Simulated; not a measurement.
## Quasiparticle gap of Mg2Ge (Fm-3m)

How far does one-shot GW move the HSE06 gap of Mg2Ge (Fm-3m)?

Main program and level: unnamed code; HSE06, then G0W0 on it, plane waves, PAW.

The database entry behind the starting cell differs from later determinations by our own check (0.1 to 0.3 % short, probably kX units), so it need not match the best structure at ambient conditions.

**1. Set-up**

The structure is cubic, space group Fm-3m (No. 225). The conventional cell has a = 6.378 Å, b = 6.378 Å, c = 6.378 Å, α = 90.00°, β = 90.00°, γ = 90.00°. Nearest to Mg lie 4 Ge at 2.76 Å. Nearest to Ge lie 8 Mg at 2.76 Å. Farther neighbours are not listed.

The cell and positions come from the Crystallography Open Database and are kept as given unless a step says otherwise.

The logs state that the PAW files were generated under PBE.

**2. HSE06 levels on the mesh and at listed points**

HSE06 mixes in a quarter of exact exchange at short range.

This step: DFT, HSE06, plane waves, PAW; PAW set soft_1.

Contents of input.yaml:

```yaml
crystal:
  lattice:
    - [0.0, 3.189, 3.189]
    - [3.189, 0.0, 3.189]
    - [3.189, 3.189, 0.0]
  atoms:
    - { symbol: Mg, position: [0.25, 0.25, 0.25] }
    - { symbol: Mg, position: [0.75, 0.75, 0.75] }
    - { symbol: Ge, position: [0.0, 0.0, 0.0] }
kpoints:
  mp_grid: { grid: [4, 4, 4] }
  band_path:
    path:
      - [0.0, 0.0, 0.0]
      - [0.5, 0.0, 0.5]
      - [0.625, 0.25, 0.625]
      - [0.375, 0.375, 0.75]
      - [0.5, 0.5, 0.5]
      - [0.5, 0.25, 0.75]
    npoints: 1
hamiltonian:
  xc: hse06
  pseudopotentials: { kind: paw, paw: { folder: soft_1 } }
scf:
  occupations: { method: fixed }
  n_extra_bands: 5
output:
  eigenvalues: true
```

Run with:

```console
$ dft run input.yaml --threads 24 --pin off --max-ram 82944MiB --backend cuda --events-out ev --progress --plain --runs-dir out --devices 1 --max-vram 78GiB
```

Numbers of over 12 decimals in the logs are rounded to 6 here.

The log of the run:

```text
scf.n_extra_bands = 5 over 17 filled bands (N_el = 34.0): the run solves 22 bands
GPUs: using 1 of 1 available (devices: 1).
Engine: dft, aarch64-unknown-linux-gnu
Pseudopotentials: kind: paw
Pseudopotential: Mg, paw, valence charge 10, recommended cutoff 420 eV (normal), soft_1/Mg.paw
Pseudopotential: Ge, paw, valence charge 14, recommended cutoff 420 eV (normal), soft_1/Ge.paw
Functional definition: HSE06
  parameter a = 0.25
  parameter omega = 0.11/bohr
  exchange = pbe_x - a*pbe_x_sr(omega) + a*exact_x_sr(omega)
  correlation = pbe_c
davidson cushion auto → on  (no smearing: the cushion is to keep the highest requested band from converging to the state above it; pin scf.eigensolver.cushion to override)
device memory: the entry about to start is reckoned to put 2.5 GiB on a device that reports 182.5 GiB free (of which the cap on the GPU budget leaves the run 78.0 GiB)
GPU FFT provider: cuFFT
GPU libraries: cuBLAS 13.8.1, cuFFT 12.4.0, cuSOLVER 12.3.2
GPU matrix products: emulated (plane waves: as basis.precision tells), large ones in fixed point in workspaces of 1.00 GiB
Crystal: 3 atoms, lattice volume = 64.862 Å³
Basis set: ecut = 420 eV, 1243 PW (Γ)
Bands: 22, of which v1, the nominal top of the filled ones, is band 17 counted from 1 (16 counted from 0)
Symmetry: 48 space group operations
Space group: Fm-3m (ITA 225), of the structure as read, at distance tolerance 4.0e-5 Å
k-points: 8 of 64
Non-local potential: Mg, projectors of the file, l = 0: 3, l = 1: 2, l = 2: 1
Non-local potential: Ge, projectors of the file, l = 0: 2, l = 1: 2, l = 2: 3, l = 3: 1
PAW form: soft (Blöchl's): semilocal exchange-correlation on the pseudo side does not see the compensation charge
PAW frozen core: Mg, regenerated for the run's functional, and the local potential with it (the file was generated under x = pbe(κ = 0.804, μ = 0.219515), c = pbe(β = 0.066725))
PAW frozen core: Ge, regenerated for the run's functional, and the local potential with it (the file was generated under x = pbe(κ = 0.804, μ = 0.219515), c = pbe(β = 0.066725))
PAW one-centre angular grid: Mg, 110 points (default); XC on 96 Gauss nodes
PAW one-centre angular grid: Ge, 590 points (default); XC on 64 Gauss nodes
Initial density: superposition of atomic densities (chi_scale 0.1, normalization cell, long waves kept (reshape's long-wave potential 0.00 eV rms))
Initial wavefunctions: pseudopotential atomic-orbital guess
GPU buffer pool allocated for 32768 grid points (all kernels)
GPU transforms: local potential and band sums: pruned to the plane-wave sphere, on 30×32×32
Functional: x = pbe(κ = 0.804, μ = 0.219515), c = pbe(β = 0.066725), warm-up for x = pbe(κ = 0.804, μ = 0.219515) + 0.25 (exact − pbe) at short range (hse, ω = 0.207870 Å⁻¹), c = pbe(β = 0.066725); HSE06 as pw.x's `hse` composes it (authors' and Libxc's form: `xc: wpbeh`)
SCF iter   1: F=—  HF=-8143.260559 eV  |F-HF|=—  |Δ(HF+E_count)|=         —  Δρ=3.43e-2  dr2=6.34e-1  ethr=1.00e-1  ⟨swp⟩=7.0  Hψ=563  notcnv=0
preconditioner: auto → none  [insulator: Δε(μ)=0.253 eV  Ē_g=8.104 eV  n_scr=14 (ndim 8)  ℏωp=13.0 eV  f_vac=0.000]
SCF iter   2: F=—  HF=-8143.212702 eV  |F-HF|=—  |Δ(HF+E_count)|=   4.79e-2  Δρ=1.41e-2  dr2=9.76e-2  ethr=1.86e-3  ⟨swp⟩=3.9  Hψ=494  notcnv=0  defer=1
iter 3 solved again at ethr=2.09e-5 eV; its pass at ethr=2.87e-4 eV (dr2=7.10e-3 eV) is discarded
SCF iter   3: F=—  HF=-8143.238667 eV  |F-HF|=—  |Δ(HF+E_count)|=   2.60e-2  Δρ=3.77e-3  dr2=7.21e-3  ethr=2.09e-5  ⟨swp⟩=2.6  Hψ=851  notcnv=0
SCF iter   4: F=—  HF=-8143.237778 eV  |F-HF|=—  |Δ(HF+E_count)|=   8.89e-4  Δρ=1.46e-3  dr2=6.57e-4  ethr=2.09e-5  ⟨swp⟩=4.5  Hψ=546  notcnv=0  defer=2
SCF iter   5: F=—  HF=-8143.238162 eV  |F-HF|=—  |Δ(HF+E_count)|=   3.84e-4  Δρ=3.19e-4  dr2=4.18e-5  ethr=1.93e-6  ⟨swp⟩=3.2  Hψ=492  notcnv=0  defer=1
SCF iter   6: F=-8143.238148 eV  HF=-8143.238148 eV  |F-HF|=1.66e-7  |Δ(HF+E_count)|=   1.37e-5  Δρ=2.51e-5  dr2=2.76e-7  ethr=1.23e-7  ⟨swp⟩=3.0  Hψ=492  notcnv=0
SCF 1 stopped early in 6 iterations: F = -8143.238148 eV  dr2 = 2.76e-7
  greatest PAW one-centre occupation: 1.000 electrons in one spin orbital (limit 2), on the Mg atom at site 1 (counted from 0), in its partial waves of l = 0
device memory: the entry about to start is reckoned to put 3.2 GiB on a device that reports 181.7 GiB free (of which the cap on the GPU budget leaves the run 78.0 GiB)
GPU FFT provider: cuFFT
GPU libraries: cuBLAS 13.8.1, cuFFT 12.4.0, cuSOLVER 12.3.2
GPU matrix products: emulated (plane waves: as basis.precision tells), large ones in fixed point in workspaces of 1.00 GiB
Initial density: handed on by an earlier stage of this run
Initial wavefunctions: those handed on with the density
GPU buffer pool allocated for 32768 grid points (all kernels)
GPU transforms: local potential and band sums: pruned to the plane-wave sphere, on 30×32×32
Functional: x = pbe(κ = 0.804, μ = 0.219515) + 0.25 (exact − pbe) at short range (hse, ω = 0.207870 Å⁻¹), c = pbe(β = 0.066725); HSE06 as pw.x's `hse` composes it (authors' and Libxc's form: `xc: wpbeh`)
Exchange kernel: α = 0.2500, screened, ω = 0.2079 Å⁻¹, Wigner–Seitz truncation, v(0) = 1039.1372 eV·Å³, q-mesh 4×4×4, nearest image of the exchange supercell L = 18.04 Å, pair-density grid 18×18×18, without the augmentation charges, whose exchange is taken in its separable form by FFT convolution over the k-point mesh (sized by the pseudopotential files, 25×25×25 at the most), smooth part of the exact exchange by density-matrix convolution in up to 1.54 GiB of GPU memory as planned if the GPU has room (build and FFT work areas not counted)
Frozen-core exchange: fock
SCF iter   1: F=—  HF=-8144.833102 eV  |F-HF|=—  |Δ(HF+E_count)|=         —  Δρ=6.24e-3  dr2=1.17e-2  ethr=8.12e-9  ⟨swp⟩=8.4  Hψ=1074  notcnv=0
preconditioner: auto → none  [insulator: Δε(μ)=0.517 eV  Ē_g=9.088 eV  n_scr=14 (ndim 8)  ℏωp=13.0 eV  f_vac=0.031]
SCF iter   2: F=—  HF=-8144.819842 eV  |F-HF|=—  |Δ(HF+E_count)|=   1.33e-2  Δρ=9.02e-4  dr2=8.15e-4  ethr=8.12e-9  ⟨swp⟩=5.6  Hψ=854  notcnv=0
SCF iter   3: F=—  HF=-8144.825861 eV  |F-HF|=—  |Δ(HF+E_count)|=   6.02e-3  Δρ=6.90e-4  dr2=1.14e-4  ethr=8.12e-9  ⟨swp⟩=5.8  Hψ=807  notcnv=0
SCF iter   4: F=—  HF=-8144.825787 eV  |F-HF|=—  |Δ(HF+E_count)|=   7.45e-5  Δρ=8.62e-5  dr2=9.14e-6  ethr=8.12e-9  ⟨swp⟩=4.0  Hψ=634  notcnv=0
SCF iter   5: F=-8144.825847 eV  HF=-8144.825847 eV  |F-HF|=1.61e-7  |Δ(HF+E_count)|=   6.03e-5  Δρ=3.92e-5  dr2=8.46e-7  ethr=8.12e-9  ⟨swp⟩=4.1  Hψ=577  notcnv=0
SCF 2 stopped early in 5 iterations: F = -8144.825847 eV  dr2 = 8.46e-7
hybrid outer 1: dexx = +6.587e-3 eV, tail = 5.73e-5 eV
GPU FFT provider: cuFFT
GPU libraries: cuBLAS 13.8.1, cuFFT 12.4.0, cuSOLVER 12.3.2
GPU matrix products: emulated (plane waves: as basis.precision tells), large ones in fixed point in workspaces of 1.00 GiB
GPU buffer pool allocated for 32768 grid points (all kernels)
GPU transforms: local potential and band sums: pruned to the plane-wave sphere, on 30×32×32
Exchange kernel: α = 0.2500, screened, ω = 0.2079 Å⁻¹, Wigner–Seitz truncation, v(0) = 1039.1372 eV·Å³, q-mesh 4×4×4, nearest image of the exchange supercell L = 18.04 Å, pair-density grid 18×18×18, without the augmentation charges, whose exchange is taken in its separable form by FFT convolution over the k-point mesh (sized by the pseudopotential files, 25×25×25 at the most), smooth part of the exact exchange by density-matrix convolution in up to 1.54 GiB of GPU memory as planned if the GPU has room (build and FFT work areas not counted)
Frozen-core exchange: fock
SCF iter   1: F=—  HF=-8144.825833 eV  |F-HF|=—  |Δ(HF+E_count)|=         —  Δρ=5.11e-5  dr2=1.65e-6  ethr=8.42e-7  ⟨swp⟩=2.2  Hψ=394  notcnv=0
preconditioner: auto → none  [insulator: Δε(μ)=0.522 eV  Ē_g=9.084 eV  n_scr=14 (ndim 8)  ℏωp=13.0 eV  f_vac=0.032]
iter 2 solved again at ethr=1.19e-10 eV; its pass at ethr=3.42e-9 eV (dr2=4.06e-8 eV) is discarded
SCF iter   2: F=-8144.825833 eV  HF=-8144.825833 eV  |F-HF|=9.60e-8  |Δ(HF+E_count)|=   5.70e-7  Δρ=1.14e-5  dr2=7.23e-8  ethr=1.19e-10  ⟨swp⟩=2.1  Hψ=983  notcnv=0
SCF 3 converged in 2 iterations: F = -8144.825833 eV  dr2 = 7.23e-8
hybrid outer 2: dexx = +2.246e-7 eV, tail = 2.93e-7 eV, Δε = 3.74e-3 eV (about 5.30e-4 eV left of the loop's levels)
device memory: the entry about to start is reckoned to put 0.4 GiB on a device that reports 177.5 GiB free (of which the cap on the GPU budget leaves the run 78.0 GiB)
NSCF: frozen V_eff on 6 k-points
hybrid SCF converged: 2 outer / 7 inner (+6 warm-up), last move |dexx| = 2.25e-7 eV, tail = 2.93e-7 eV
Stability not checked: this state was not tested for a lower state beside it, because the functional holds exact exchange (a hybrid, or Hartree-Fock), whose exchange loop this test does not read (fock_operator; see scf.lower_state_search)
Free energy (F): -8144.825833 eV
Frozen-core exchange: fock
Harris-Foulkes:  -8144.825833 eV  (|F-HF|=9.60e-8)
Internal energy: -8144.825833 eV  (E = F + TS)
E sigma→0 (E₀):  -8144.825833 eV
Fermi energy:    6.638357 eV
--- Per-component energies (eV) ---
  E_band       = -957.462074
  E_kinetic    = 232.883651
  E_local      = -5705.005864  (includes V_loc(G=0)·N_el)
  E_nonlocal   = 605.631152
  E_hartree    = 2265.858081
  E_xc         = -101.725554
  E_vxc        = -108.325527  (∫ρ·V_xc dr)
  E_exx        = -156.848319  (= α·E_x^exact, valence–valence)
  E_paw        = -2482.652983  (= ΣΔE_a)
  E_vpaw       = -200.673184  (= ΣTr[D̂ρ^β])
  E_aug_tail   = -0.000317  (compensation charges beyond the density's cutoff)
  E_ewald      = -2802.530551
  E_core_change = -0.435129  (= ΣΔE_core)
  E_smearing   = -0.000000  (= −TS)
  E_closure    = -0.000000  (closes the sum)
  Σ components = -8144.825833   (vs F -8144.825833, Δ=0.00e0)
--- Band table (eV; the first three rows and the last of 8) ---
  k-point 0: bands = [... 13 lower, -4.1823, 6.6384, 6.6384, 6.6384, 8.3947, 10.0276, 10.0276, 10.0276, ... 1 higher]
  k-point 1: bands = [... 13 lower, -3.6165, 3.3953, 6.1549, 6.1549, 8.6686, 10.4886, 10.4886, 12.1871, ... 1 higher]
  k-point 2: bands = [... 13 lower, -2.7481, 1.2621, 5.8285, 5.8285, 8.2578, 9.9459, 9.9459, 12.1648, ... 1 higher]
  k-point 7: bands = [... 13 lower, -2.1720, 2.6017, 2.6017, 3.6907, 9.9252, 11.0805, 11.1110, 11.1110, ... 1 higher]
```

It took 3.7 s on 1 × NVIDIA GB200 (shared by 2 runs) with 24 threads of Arm Neoverse V2, shared host; peak memory 1.1 GiB; 10 s of CPU time.

This step gave:

| Quantity | Value |
| --- | --- |
| gap | 0.5214 eV |
| valence top at | Γ |
| conduction bottom at | X |
| least direct gap | 1.756 eV |
| exact-exchange fraction | 0.25 |

Over mesh and listed points the gap is 0.521 eV, from k = Γ to k = (0.500, 0.000, 0.500). The least direct gap found is 1.756 eV, at k = Γ.

(Part 1 of 2 ends here.)

[Paths, hosts, dates, memory and timing lines, banners, echoed tables and standing remarks are left out of the program output.]

[Logs are printed without paths, hosts, clocks, repeated set-up lines and the standing remarks that a program may print on its own settings, such as how far it seeks lower states.]

[Runs of the session that timed out or met a known fault of the program may be left out.]

[Cells called generated may have been cut or substituted from an entry of the Crystallography Open Database or the Materials Project.]

[Hosts, paths, dates, database ids (printed as entryN), source tags and the programs' standing remarks are cut or masked in the printed files.]

[Where an RPA ε∞ is given, it is that of the G0W0 mesh and is not shown converged in it. Names of k-points follow the symmetry that the program found, which can be lower than the space group named. Band edges on a path are those of the sampled points; other points can move an edge, and change direct to indirect where valleys lie close.]

[Hybrid gaps are those of their k-mesh and are not shown converged in it.]
